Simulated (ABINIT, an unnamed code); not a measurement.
# BAs (F-43m): elastic constants by linear response, part 4 of 4

Wanted: the second derivatives of the energy of BAs (F-43m) by strain, field and displacement.

ABINIT 10.8.3; DFT LDA, scalar-relativistic, plane waves, PseudoDojo norm-conserving pseudopotentials.

So far. Step 6 (Linear response at Γ): The acoustic modes at Γ come out as far as 1.3 cm⁻¹ from zero, where they should vanish, a small numerical error; the Born charges miss their sum rule by 2.7e-5 e, which is good. Step 7 (Zone-centre analysis): The rule moves no optical mode by more than 0.1 cm⁻¹.

### 9. Finite strains in the unnamed code

Finite strains of the cell give the same constants by another road.

This step: DFT LDA, scalar-relativistic, plane waves, PseudoDojo norm-conserving pseudopotentials (unnamed code).

Input file input.yaml:

```yaml
crystal:
  lattice:
    - [-2.3660479605, 0.0, 2.3660479605]
    - [0.0, 2.3660479605, 2.3660479605]
    - [-2.3660479605, 2.3660479605, 0.0]
  atoms:
    - { symbol: B, position: [0.0, 0.0, 0.0] }
    - { symbol: As, position: [0.25, 0.25, 0.25] }
kpoints:
  mp_grid: { grid: [12, 12, 12] }
hamiltonian:
  xc: lda
  pseudopotentials: { kind: nc, accuracy: standard }
scf:
  occupations: { method: fixed }
output:
  forces: true
  stress: true
  eigenvalues: true
basis:
  ecutwfc: 1278.935
elastic:
  mode: relaxed_ion
```

Started as:

```
$ dft run input.yaml --threads 8 --pin off --max-ram 16384MiB --backend cpu --events-out ev --progress --plain --runs-dir out
```

The log of the run:

```text
Engine: dft, aarch64-unknown-linux-gnu
Pseudopotentials: kind: nc
Pseudopotential: B, nc, valence charge 3, recommended cutoff 1034.032677 eV (normal), B.nc.paw (PseudoDojo's, or run here from an input of PseudoDojo's; its table is named by hamiltonian.pseudopotentials.accuracy)
Pseudopotential: As, nc, valence charge 15, recommended cutoff 1088.45545 eV (normal), As.nc.paw (PseudoDojo's, or run here from an input of PseudoDojo's; its table is named by hamiltonian.pseudopotentials.accuracy)
Functional definition: SPW92
  exchange = slater_x
  correlation = pw_c
Crystal: 2 atoms, lattice volume = 26.491 Å³
Basis set: ecut = 1278.935 eV, 2733 PW (Γ)
Bands: 13, of which v1, the nominal top of the filled ones, is band 9 counted from 1 (8 counted from 0)
Symmetry: 24 space group operations
Space group: F-43m (ITA 216), of the structure as read, at distance tolerance 3.0e-5 Å
k-points: 72 of 1728 (time reversal used)
Non-local potential: B, projectors of the file, l = 0: 2, l = 1: 2
Non-local potential: As, projectors of the file, l = 0: 2, l = 1: 2, l = 2: 2
Initial density: superposition of atomic densities (chi_scale 0.1, normalization cell, long waves kept (reshape's long-wave potential 0.00 eV rms))
Initial wavefunctions: pseudopotential atomic-orbital guess
Functional: x = slater, c = lda
SCF iter   1: F=—  HF=-2965.081673 eV  |F-HF|=—  |Δ(HF+E_count)|=         —  Δρ=8.33e-2  dr2=2.39e0  ethr=3.10e-3  ⟨swp⟩=4.3  Hψ=4840  notcnv=0  defer=124
preconditioner: auto → none  [insulator: Δε(μ)=1.837 eV  Ē_g=12.651 eV  n_scr=8 (ndim 8)  ℏωp=20.4 eV  f_vac=0.000  ε∞_Penn≈3.6]
SCF iter   2: F=—  HF=-2964.333087 eV  |F-HF|=—  |Δ(HF+E_count)|=   7.49e-1  Δρ=2.65e-2  dr2=1.61e-1  ethr=3.10e-3  ⟨swp⟩=3.0  Hψ=2099  notcnv=0  defer=117
SCF iter   3: F=—  HF=-2964.289481 eV  |F-HF|=—  |Δ(HF+E_count)|=   4.36e-2  Δρ=1.11e-2  dr2=2.03e-2  ethr=8.96e-4  ⟨swp⟩=2.7  Hψ=1348  notcnv=0  defer=134
SCF iter   4: F=—  HF=-2964.284900 eV  |F-HF|=—  |Δ(HF+E_count)|=   4.58e-3  Δρ=3.18e-3  dr2=1.69e-3  ethr=1.13e-4  ⟨swp⟩=2.0  Hψ=1120  notcnv=0  defer=135
SCF iter   5: F=—  HF=-2964.284561 eV  |F-HF|=—  |Δ(HF+E_count)|=   3.39e-4  Δρ=3.66e-4  dr2=1.86e-5  ethr=9.38e-6  ⟨swp⟩=2.9  Hψ=1404  notcnv=0  defer=135
SCF iter   6: F=—  HF=-2964.284567 eV  |F-HF|=—  |Δ(HF+E_count)|=   5.68e-6  Δρ=5.62e-5  dr2=4.59e-7  ethr=1.03e-7  ⟨swp⟩=2.1  Hψ=1545  notcnv=0  defer=126
SCF iter   7: F=—  HF=-2964.284565 eV  |F-HF|=—  |Δ(HF+E_count)|=   1.37e-6  Δρ=1.06e-5  dr2=1.53e-8  ethr=2.55e-9  ⟨swp⟩=2.4  Hψ=1395  notcnv=0  defer=84
SCF iter   8: F=—  HF=-2964.284565 eV  |F-HF|=—  |Δ(HF+E_count)|=   5.63e-9  Δρ=1.41e-6  dr2=1.33e-10  ethr=8.48e-11  ⟨swp⟩=2.2  Hψ=1455  notcnv=0  defer=84
SCF iter   9: F=—  HF=-2964.284565 eV  |F-HF|=—  |Δ(HF+E_count)|=  3.46e-11  Δρ=1.60e-7  dr2=2.48e-12  ethr=7.37e-13 (applied; sched 1.00e-12)  ⟨swp⟩=2.1  Hψ=1563  notcnv=0  defer=84
SCF iter  10: F=-2964.284565 eV  HF=-2964.284565 eV  |F-HF|=1.36e-12  |Δ(HF+E_count)|=  1.36e-12  Δρ=2.87e-8  dr2=4.44e-14  ethr=1.00e-12  ⟨swp⟩=7.6  Hψ=4729  notcnv=0
SCF 1 converged in 10 iterations: F = -2964.284565 eV  dr2 = 4.44e-14
Crystal: 2 atoms, lattice volume = 26.385 Å³
Symmetry: 8 space group operations
k-points: 163 of 1728 (time reversal used)
Initial density: handed on by an earlier stage of this run
Initial wavefunctions: those handed on with the density
iter 1 solved again at ethr=1.02e-6 eV; its pass at ethr=3.10e-3 eV (dr2=1.83e-4 eV) is discarded
SCF iter   1: F=—  HF=-2964.284242 eV  |F-HF|=—  |Δ(HF+E_count)|=         —  Δρ=7.16e-4  dr2=1.87e-4  ethr=1.02e-6  ⟨swp⟩=2.3  Hψ=13702  notcnv=0  defer=293
preconditioner: auto → none  [insulator: Δε(μ)=1.062 eV  Ē_g=12.613 eV  n_scr=8 (ndim 8)  ℏωp=20.4 eV  f_vac=0.000  ε∞_Penn≈3.6]
SCF iter   2: F=—  HF=-2964.284188 eV  |F-HF|=—  |Δ(HF+E_count)|=   5.36e-5  Δρ=1.84e-4  dr2=9.42e-6  ethr=1.02e-6  ⟨swp⟩=2.0  Hψ=2643  notcnv=0  defer=234
SCF iter   3: F=—  HF=-2964.284187 eV  |F-HF|=—  |Δ(HF+E_count)|=   1.59e-6  Δρ=7.44e-5  dr2=1.08e-6  ethr=5.23e-8  ⟨swp⟩=2.0  Hψ=2686  notcnv=0  defer=59
SCF iter   4: F=—  HF=-2964.284181 eV  |F-HF|=—  |Δ(HF+E_count)|=   5.21e-6  Δρ=1.85e-5  dr2=5.45e-8  ethr=5.98e-9  ⟨swp⟩=1.4  Hψ=2344  notcnv=0  defer=9
SCF iter   5: F=—  HF=-2964.284181 eV  |F-HF|=—  |Δ(HF+E_count)|=   2.53e-9  Δρ=1.74e-6  dr2=4.37e-10  ethr=3.03e-10  ⟨swp⟩=1.7  Hψ=2449  notcnv=0  defer=9
SCF iter   6: F=—  HF=-2964.284181 eV  |F-HF|=—  |Δ(HF+E_count)|=  1.16e-10  Δρ=1.18e-7  dr2=1.72e-12  ethr=2.43e-12  ⟨swp⟩=2.6  Hψ=3676  notcnv=0  defer=9
SCF iter   7: F=-2964.284181 eV  HF=-2964.284181 eV  |F-HF|=0.00e0  |Δ(HF+E_count)|=  1.82e-12  Δρ=1.82e-8  dr2=2.93e-14  ethr=1.00e-12  ⟨swp⟩=5.3  Hψ=7812  notcnv=0
SCF 2 converged in 7 iterations: F = -2964.284181 eV  dr2 = 2.93e-14
Crystal: 2 atoms, lattice volume = 26.597 Å³
iter 1 solved again at ethr=6.62e-11 eV; its pass at ethr=3.10e-3 eV (dr2=1.19e-8 eV) is discarded
SCF iter   1: F=—  HF=-2964.284183 eV  |F-HF|=—  |Δ(HF+E_count)|=         —  Δρ=5.48e-6  dr2=8.52e-9  ethr=6.62e-11  ⟨swp⟩=3.2  Hψ=12729  notcnv=0  defer=176
preconditioner: auto → none  [insulator: Δε(μ)=1.095 eV  Ē_g=12.548 eV  n_scr=8 (ndim 8)  ℏωp=20.4 eV  f_vac=0.000  ε∞_Penn≈3.6]
SCF iter   2: F=—  HF=-2964.284183 eV  |F-HF|=—  |Δ(HF+E_count)|=   2.18e-9  Δρ=1.95e-6  dr2=6.44e-10  ethr=4.73e-11  ⟨swp⟩=2.0  Hψ=2617  notcnv=0  defer=176
SCF iter   3: F=—  HF=-2964.284183 eV  |F-HF|=—  |Δ(HF+E_count)|=  7.55e-11  Δρ=8.86e-7  dr2=9.89e-11  ethr=3.58e-12  ⟨swp⟩=2.3  Hψ=2681  notcnv=0  defer=176
SCF iter   4: F=—  HF=-2964.284183 eV  |F-HF|=—  |Δ(HF+E_count)|=  1.36e-11  Δρ=1.38e-7  dr2=1.74e-12  ethr=5.49e-13 (applied; sched 1.00e-12)  ⟨swp⟩=2.0  Hψ=2662  notcnv=0  defer=176
SCF iter   5: F=-2964.284183 eV  HF=-2964.284183 eV  |F-HF|=9.09e-13  |Δ(HF+E_count)|=  1.82e-12  Δρ=6.01e-9  dr2=3.58e-15  ethr=1.00e-12  ⟨swp⟩=3.9  Hψ=8354  notcnv=0
SCF 3 converged in 5 iterations: F = -2964.284183 eV  dr2 = 3.58e-15
Crystal: 2 atoms, lattice volume = 26.544 Å³
SCF iter   1: F=—  HF=-2964.284469 eV  |F-HF|=—  |Δ(HF+E_count)|=         —  Δρ=2.84e-7  dr2=8.54e-13  ethr=1.00e-12  ⟨swp⟩=7.6  Hψ=14302  notcnv=0  defer=201
preconditioner: auto → none  [insulator: Δε(μ)=1.108 eV  Ē_g=12.565 eV  n_scr=8 (ndim 8)  ℏωp=20.4 eV  f_vac=0.000  ε∞_Penn≈3.6]
SCF iter   2: F=—  HF=-2964.284469 eV  |F-HF|=—  |Δ(HF+E_count)|=  1.82e-12  Δρ=1.39e-7  dr2=1.93e-13  ethr=4.75e-15 (applied; sched 1.00e-12)  ⟨swp⟩=1.8  Hψ=4369  notcnv=0  defer=201
[...]
SCF 8 converged in 6 iterations: F = -2964.284358 eV  dr2 = 9.94e-14
relax step   3: F+E_penalty+E_count = -2964.28435841 eV  Δ(F+E_penalty+E_count) = -3.629e-6 eV  max|allowed force component| = 1.380e-9 eV/Å  Δτ_max = 0.0003 Å  (6 SCF iters, accepted)
[...]
relax step   1: F+E_penalty+E_count = -2964.28450622 eV  Δ(F+E_penalty+E_count) = +0.000e0 eV  max|allowed force component| = 1.541e-2 eV/Å  Δτ_max = 0.0000 Å  (9 SCF iters, accepted)
[...]
relax step   2: F+E_penalty+E_count = -2964.28451319 eV  Δ(F+E_penalty+E_count) = -6.963e-6 eV  max|allowed force component| = 3.730e-7 eV/Å  Δτ_max = 0.0005 Å  (7 SCF iters, accepted)
[...]
relax step   1: F+E_penalty+E_count = -2964.28450622 eV  Δ(F+E_penalty+E_count) = +0.000e0 eV  max|allowed force component| = 1.541e-2 eV/Å  Δτ_max = 0.0000 Å  (9 SCF iters, accepted)
[...]
relax step   2: F+E_penalty+E_count = -2964.28451319 eV  Δ(F+E_penalty+E_count) = -6.963e-6 eV  max|allowed force component| = 1.616e-9 eV/Å  Δτ_max = 0.0005 Å  (7 SCF iters, accepted)
[...]
relax step   1: F+E_penalty+E_count = -2964.28433055 eV  Δ(F+E_penalty+E_count) = +0.000e0 eV  max|allowed force component| = 3.082e-2 eV/Å  Δτ_max = 0.0000 Å  (9 SCF iters, accepted)
iter 1 solved again at ethr=1.37e-8 eV; its pass at ethr=3.10e-3 eV (dr2=2.46e-6 eV) is discarded
SCF iter   1: F=—  HF=-2964.284359 eV  |F-HF|=—  |Δ(HF+E_count)|=         —  Δρ=1.31e-4  dr2=2.68e-6  ethr=1.37e-8  ⟨swp⟩=2.7  Hψ=21681  notcnv=0  defer=554
SCF iter   2: F=—  HF=-2964.284358 eV  |F-HF|=—  |Δ(HF+E_count)|=   1.20e-6  Δρ=5.31e-5  dr2=3.02e-7  ethr=1.37e-8  ⟨swp⟩=2.0  Hψ=4234  notcnv=0  defer=16
SCF iter   3: F=—  HF=-2964.284358 eV  |F-HF|=—  |Δ(HF+E_count)|=   2.88e-7  Δρ=9.54e-6  dr2=7.78e-9  ethr=1.68e-9  ⟨swp⟩=1.8  Hψ=4163  notcnv=0  defer=10
SCF iter   4: F=—  HF=-2964.284358 eV  |F-HF|=—  |Δ(HF+E_count)|=  6.81e-10  Δρ=1.64e-6  dr2=4.11e-10  ethr=4.32e-11  ⟨swp⟩=2.3  Hψ=5963  notcnv=0  defer=10
SCF iter   5: F=—  HF=-2964.284358 eV  |F-HF|=—  |Δ(HF+E_count)|=  1.68e-10  Δρ=2.64e-7  dr2=5.43e-12  ethr=2.28e-12  ⟨swp⟩=2.3  Hψ=5756  notcnv=0  defer=10
SCF iter   6: F=—  HF=-2964.284358 eV  |F-HF|=—  |Δ(HF+E_count)|=  1.36e-12  Δρ=5.67e-8  dr2=7.38e-13  ethr=3.02e-14 (applied; sched 1.00e-12)  ⟨swp⟩=2.1  Hψ=6101  notcnv=0  defer=10
SCF iter   7: F=-2964.284358 eV  HF=-2964.284358 eV  |F-HF|=0.00e0  |Δ(HF+E_count)|=  9.09e-13  Δρ=1.98e-8  dr2=6.06e-14  ethr=1.00e-12  ⟨swp⟩=3.0  Hψ=14675  notcnv=0
SCF 17 converged in 7 iterations: F = -2964.284358 eV  dr2 = 6.06e-14
relax step   2: F+E_penalty+E_count = -2964.28435841 eV  Δ(F+E_penalty+E_count) = -2.785e-5 eV  max|allowed force component| = 6.332e-7 eV/Å  Δτ_max = 0.0009 Å  (7 SCF iters, accepted)
iter 1 solved again at ethr=1.00e-12 eV; its pass at ethr=3.10e-3 eV (dr2=6.58e-14 eV) is discarded
SCF iter   1: F=—  HF=-2964.284358 eV  |F-HF|=—  |Δ(HF+E_count)|=         —  Δρ=1.98e-8  dr2=6.08e-14  ethr=1.00e-12  ⟨swp⟩=2.1  Hψ=20185  notcnv=0
SCF iter   2: F=-2964.284358 eV  HF=-2964.284358 eV  |F-HF|=4.55e-13  |Δ(HF+E_count)|=  1.82e-12  Δρ=6.24e-9  dr2=2.90e-15  ethr=1.00e-12  ⟨swp⟩=5.0  Hψ=13147  notcnv=0
SCF 18 converged in 2 iterations: F = -2964.284358 eV  dr2 = 2.90e-15
SCF converged after 10 iterations
Free energy (F): -2964.284565 eV
Harris-Foulkes:  -2964.284565 eV  (|F-HF|=1.36e-12)
Internal energy: -2964.284565 eV  (E = F + TS)
E sigma→0 (E₀):  -2964.284565 eV
Fermi energy:    11.521347 eV
--- Per-component energies (eV) ---
  E_band       = -205.960897
  E_kinetic    = 2127.944129
  E_local      = -2116.455716  (includes V_loc(G=0)·N_el)
  E_nonlocal   = -1384.121987
  E_hartree    = 821.053396
  E_xc         = -670.553065
  E_vxc        = -475.434120  (∫ρ·V_xc dr)
  E_ewald      = -1742.151321
  E_smearing   = -0.000000  (= −TS)
  E_closure    = -0.000000  (closes the sum)
  Σ components = -2964.284565   (vs F -2964.284565, Δ=0.00e0)
--- Forces (eV/Å), atoms counted from 1 ---
  atom   1  B     -0.00000000    -0.00000000    -0.00000000
  atom   2  As     0.00000000     0.00000000     0.00000000
  max |Σ_I F_I| component: 9.31e-17 eV/Å
--- Stress (GPa, compression-positive) ---
       -0.001135      -0.000000       0.000000
        0.000000      -0.001135       0.000000
        0.000000       0.000000      -0.001135
  P = ⅓ Tr σ = -0.0011 GPa (-0.011 kbar)
--- Band table (eV; the first three rows and the last of 72) ---
  k-point 0: bands = [... 5 lower, -4.1298, 11.5213, 11.5213, 11.5213, 14.8235, 14.8235, 14.8235, 16.5361]
  k-point 1: bands = [... 5 lower, -4.0132, 10.4762, 11.2962, 11.2962, 14.9990, 15.1191, 15.1191, 17.1243]
  k-point 2: bands = [... 5 lower, -3.6671, 8.5289, 10.8217, 10.8217, 14.9223, 15.7310, 15.7310, 18.3844]
  k-point 71: bands = [... 5 lower, 0.3032, 3.4677, 5.8549, 6.1555, 16.7468, 17.5457, 18.3095, 18.7635]
--- Elastic constants: 2 strain directions × 4 members + reference (group order 24) ---
  dense FFT box of the reference and of every strained cell: 40×40×40
  strains applied: 11, 23; error gains: componentwise 1.00 (the most a stress slope's error grows in a printed constant), spectral 1.73 (1 for all six strains in a standard setting)
  C = ∂σ_k/∂η_j (tension-positive GPa; Voigt order 11 22 33 23 13 12):
       289.548     75.324     75.324     -0.000      0.000      0.000
        75.324    289.548     75.324     -0.000     -0.000      0.000
        75.324     75.324    289.548     -0.000      0.000      0.000
         0.000     -0.000     -0.000    156.110      0.000     -0.000
        -0.000     -0.000      0.000     -0.000    156.110     -0.000
         0.000     -0.000      0.000     -0.000     -0.000    156.110
  reference stress σ⁰ (GPa):      0.001      0.001      0.001     -0.000     -0.000     -0.000
  C* (energy form; C + prestress term) asymmetry max|C*_kj − C*_jk| = 2.842e-14 GPa — a small one proves nothing (zero by symmetry where the batch's group is 432, −43m or m−3m); a large one is finite-difference/SCF noise where every solve meets its electron count
  moduli (Voigt/Reuss/Hill, GPa): K = 146.73/146.73/146.73   G = 136.51/131.96/134.24   E = 308.60   ν = 0.149
  mechanically stable: yes (min eigenvalue of sym C = 156.11 GPa)
  strain η (Voigt 11):  stress-route row diagonal C_11 = 289.55 GPa, energy-path curvature d²(F+E_count+ΔE)/dδ²/Ω₀ = 289.53 GPa
    cells at ±δ against ±2δ: C11 289.54 and 289.53 GPa, apart by 0.00 % of the column's largest entry
         δ    σ_11 (GPa)             F (eV)   n_scf  n_hpsi   n_pw
    -4.000e-3      -1.1624       -2964.2841813       7   36812   2770   relax 0 steps, max|allowed force component| 2.78e-17 eV/Å
    -2.000e-3      -0.5793       -2964.2844695       2   25986   2778   relax 0 steps, max|allowed force component| 3.47e-18 eV/Å
     2.000e-3       0.5789       -2964.2844691       3   26924   2786   relax 0 steps, max|allowed force component| 1.39e-17 eV/Å
     4.000e-3       1.1538       -2964.2841830       5   30540   2786   relax 0 steps, max|allowed force component| 2.78e-17 eV/Å
  strain η (Voigt 23):  stress-route row diagonal C_44 = 156.11 GPa, energy-path curvature d²(F+E_count+ΔE)/dδ²/Ω₀ = 156.11 GPa
    cells at ±δ against ±2δ: C44 156.11 and 156.11 GPa, apart by 0.00 % of the column's largest entry
         δ    σ_23 (GPa)             F (eV)   n_scf  n_hpsi   n_pw
    -4.000e-3      -0.6244       -2964.2843584       2   35981   2778   relax 3 steps, max|allowed force component| 1.38e-9 eV/Å
    -2.000e-3      -0.3122       -2964.2845132       2   35217   2778   relax 2 steps, max|allowed force component| 3.73e-7 eV/Å
     2.000e-3       0.3122       -2964.2845132       2   35258   2778   relax 2 steps, max|allowed force component| 1.62e-9 eV/Å
     4.000e-3       0.6244       -2964.2843584       2   35890   2778   relax 2 steps, max|allowed force component| 6.33e-7 eV/Å
```

Elapsed: 55 s, on 8 threads of Arm Neoverse V2, shared host; peak memory 0.76 GiB; 7 min of CPU time.

This step gave:

```yaml
pressure: -0.001135 GPa
```

The Voigt bulk modulus by finite strains is 146.7 GPa.

### 10. The two compared

The two runs side by side. Further quantities:

| quantity | ABINIT | unnamed code |
| --- | --- | --- |
| C11 (GPa) | 289.5 | 289.6 |
| C12 (GPa) | 75.31 | 75.32 |
| C13 (GPa) | 75.31 | 75.32 |
| C22 (GPa) | 289.5 | 289.6 |
| C23 (GPa) | 75.31 | 75.32 |
| C33 (GPa) | 289.5 | 289.6 |
| C44 (GPa) | 156.1 | 156.1 |
| C55 (GPa) | 156.1 | 156.1 |
| C66 (GPa) | 156.1 | 156.1 |

### 11. Results

```json
{
  "space group after relaxation": "F-43m",
  "volume per atom": "13.2 Å³",
  "highest optical zone-centre mode (no LO-TO term)": "700.5 cm⁻¹",
  "highest mode moved by the LO-TO term": "704.7 cm⁻¹",
  "mean high-frequency dielectric constant": "9.60",
  "largest Born charge in size (third of the trace)": "0.538 e",
  "mean static dielectric constant": "9.72",
  "C11, C33, C44, C12 (relaxed ions)": "289.5, 289.5, 156.1, 75.31 GPa",
  "imaginary optical modes at the zone centre (no q mesh in this session)": "none"
}
```

In words: BAs (F-43m) has a bulk modulus of 146.7 GPa (Voigt mean, relaxed ions). Its largest piezoelectric constant is 0.14 C/m² in size. At the LDA level the optical modes of BAs (F-43m) at the zone centre (no LO-TO term) lie at 700 cm⁻¹. Along the directions run, the highest mode that the macroscopic field moves lies at 705 cm⁻¹. Lattice motion raises the mean dielectric constant from 9.601 to 9.717. Letting the ions relax under strain lowers the stiffness by up to 21 GPa. Strain response and finite strains agree within 0.0 % of the largest constant. The Lyddane-Sachs-Teller relation holds: (ωLO/ωTO)² is 1.01 and ε₀/ε∞ is 1.01. These are harmonic frequencies at zero temperature: anharmonic shifts and linewidths and thermal expansion are left out.

[Host names and launcher messages were left out of these logs when they were recorded.]

[Logs are printed without paths, hosts, clocks, repeated set-up lines and the standing remarks that a program may print on its own settings, such as how far it seeks lower states.]

[Hosts, paths, dates, database ids (printed as entryN), source tags and the programs' standing remarks are cut or masked in the printed files.]
